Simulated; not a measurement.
## CrI2: parallel and opposed starts: cost of one run

PBEsol with U = 3.5 eV on Cr d; plane-wave spin-polarised DFT, collinear, default PAW files, self-consistent single point. The cell holds 6 atoms.

The shells start from the occupation matrices of the lowest run so far, in the hope that the orders share one orbital state.

The cell is doubled to 6 atoms to hold this order.

input.yaml reads:

```yaml
crystal:
  lattice:
    - [3.935452, -1.973483, 0.0]
    - [7.870904, 3.946966, 0.0]
    - [-3.472495, 0.0, 7.313896]
  atoms:
    - { symbol: Cr, position: [0.0, 0.0, 0.0], spin: 3.0 }
    - { symbol: Cr, position: [0.0, 0.5, 0.0], spin: -3.0 }
    - { symbol: I, position: [0.276363, 0.1381815, 0.776738] }
    - { symbol: I, position: [0.276363, 0.6381815, 0.776738] }
    - { symbol: I, position: [0.723637, 0.3618185, 0.223262] }
    - { symbol: I, position: [0.723637, 0.8618185, 0.223262] }
magnetization:
  spin_polarized: true
kpoints:
  mp_grid: { grid: [10, 5, 4] }
hamiltonian:
  xc: pbesol
  hubbard:
    occupation_matrices:
      a0_more:
        matrix:
          - [0.9947, 0.001, 0.0, -0.0004, 0.0]
          - [0.001, 0.9897, 0.0, -0.0038, 0.0]
          - [0.0, 0.0, 0.5966, 0.0, 0.2393]
          - [-0.0004, -0.0038, 0.0, 0.9917, 0.0]
          - [0.0, 0.0, 0.2393, 0.0, 0.8521]
      a0_less:
        matrix:
          - [0.0296, -0.0049, 0.0, 0.0026, 0.0]
          - [-0.0049, 0.0458, 0.0, 0.013, 0.0]
          - [0.0, 0.0, 0.1331, 0.0, -0.0636]
          - [0.0026, 0.013, 0.0, 0.0434, 0.0]
          - [0.0, 0.0, -0.0636, 0.0, 0.0657]
    sites:
      - { site: 0, l: d, u_eff: 3.5, starting_ns: [{ spin: up, occupation_matrix: a0_more }, { spin: down, occupation_matrix: a0_less }] }
      - { site: 1, l: d, u_eff: 3.5, starting_ns: [{ spin: up, occupation_matrix: a0_less }, { spin: down, occupation_matrix: a0_more }] }
scf:
  occupations: { method: fermi_dirac, width: 0.02 }
  lower_state_search: "off"
checkpoint:
  write: ground.run
  compress: false
  write_wavefunctions: false
  write_every: 100000
```

Started as:

```
$ dft run input.yaml --threads 2 --pin off --max-ram 5120MiB --backend cpu --events-out ev --progress --plain --runs-dir out
```

The cutoff in use is 420 eV. For reference, a run of the same kind (3 atoms, 117 k-points, 31 bands, 2,221 plane waves and two spins; 22 SCF cycles) took 46 s and 0.91 GiB on the same hardware.

Q: Estimate wall time and peak memory on 2 threads of Arm Neoverse V2, shared host.

A cutoff of 420 eV is a sphere of radius 10.5 Å⁻¹, so a cell of 227 Å³ holds about V·G³/6π² = 4,441 plane waves. Symmetry cuts the 10×5×4 mesh from 200 to 102 points. The run has 102 k-points, 62 bands, 4,435 plane waves and two spins. Taking the work of a cycle as k-points × spins × bands × plane waves, that is 3.5 times the reference, or 2.7 min at the reference's 22 cycles. The run needed 14 SCF cycles, which makes it about 1.7 min. One copy of the wavefunctions takes 0.84 GiB at 16 bytes a coefficient, against 0.24 GiB in the reference; grids, projectors and work arrays come on top. Measured: about 57 s, with a peak of 2.1 GiB. The run was quicker than this simple count says.

[Logs and program files are shortened in this print: banners, set-up blocks, solver, clock and traceback lines can be left out without a mark of their own.]

[Logs are printed without paths, hosts, clocks, repeated set-up lines and the standing remarks that a program may print on its own settings, such as how far it seeks lower states.]

[Hosts, paths, dates, database ids (printed as entryN), source tags and the programs' standing remarks are cut or masked in the printed files.]

[Where a cell is said to come from a database of computed structures, the database is the Materials Project.]
